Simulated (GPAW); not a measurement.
Two runs on Na3P (P6_3/mmc).

It takes space group P6_3/mmc (No. 194, hexagonal). The conventional cell has a = 4.980 Å, b = 4.980 Å, c = 8.797 Å, α = 90.00°, β = 90.00°, γ = 120.00°. Na has 3 P at 2.88 Å and 6 Na at 3.23 Å nearest. Nearest to Na lie 4 P at 2.93 to 3.23 Å and 7 Na at 2.94 to 3.23 Å. Nearest to P lie 11 Na at 2.88 to 3.23 Å. Farther neighbours are not listed.

```cif
data_structure
_symmetry_space_group_name_H-M 'P 1'
_symmetry_Int_Tables_number 1
_cell_length_a 4.9800
_cell_length_b 4.9800
_cell_length_c 8.7970
_cell_angle_alpha 90.000
_cell_angle_beta 90.000
_cell_angle_gamma 120.000
_cell_volume 188.94
loop_
_atom_site_label
_atom_site_type_symbol
_atom_site_fract_x
_atom_site_fract_y
_atom_site_fract_z
_atom_site_occupancy
Na1 Na 0.00000 0.00000 0.25000 1
Na2 Na 0.00000 0.00000 0.75000 1
Na3 Na 0.33333 0.66667 0.58300 1
Na4 Na 0.66667 0.33333 0.08300 1
Na5 Na 0.33333 0.66667 0.91700 1
Na6 Na 0.66667 0.33333 0.41700 1
P7 P 0.33333 0.66667 0.25000 1
P8 P 0.66667 0.33333 0.75000 1
```

The cell and positions come from the Crystallography Open Database and are kept as given unless a step says otherwise.

The first (GPAW, G0W0 on LDA, PAW, 3×3×1 mesh, 295 bands, screening to 78 eV, Godby-Needs plasmon pole) moved the gap on the mesh from 0.33 eV to 0.85 eV.

**Question.** What gap does the second give (GPAW, one-shot HSE06 on LDA, PAW, 3×3×1 mesh, static)?

1.19 eV, that is +0.34 eV from the first. A hybrid holds a fixed share of exchange, and no screening is computed.

The 3×3×1 mesh is coarse for this cell, which bears on the long-range parts of exchange and screening.

Wall times in the study that this comes from, which may hold more runs than are used here (GPAW, Na3P, 8 atoms, cutoff 450 eV), on shared hosts:

| run | level | k-mesh | bands | screening cutoff | frequencies | hardware | wall time |
| --- | --- | --- | --- | --- | --- | --- | --- |
| SCF | LDA | 6×6×4 | – | – | – | 4 MPI ranks of Arm Neoverse V1 | 20 s |
| states at fixed density | LDA | 3×3×1 | 645 | – | – | 3 MPI ranks of Arm Neoverse V1 | 68 s |
| G0W0 | LDA | 3×3×1 | 295 | 78 eV | plasmon pole | 4 MPI ranks of Arm Neoverse V1 | 32 s |
| hybrid levels | HSE06 on LDA | 3×3×1 | – | – | – | 4 MPI ranks of Arm Neoverse V1 | 3 s |

Each time is that of one step. Some steps read the files of earlier runs, which need not all be listed here.

[Paths, hosts, dates, memory and timing lines, banners, echoed tables and standing remarks are left out of the program output.]

[Logs are printed without paths, hosts, clocks, repeated set-up lines and the standing remarks that a program may print on its own settings, such as how far it seeks lower states.]

[Runs of the session that timed out or met a known fault of the program may be left out.]

[Hosts, paths, dates, database ids (printed as entryN), source tags and the programs' standing remarks are cut or masked in the printed files.]
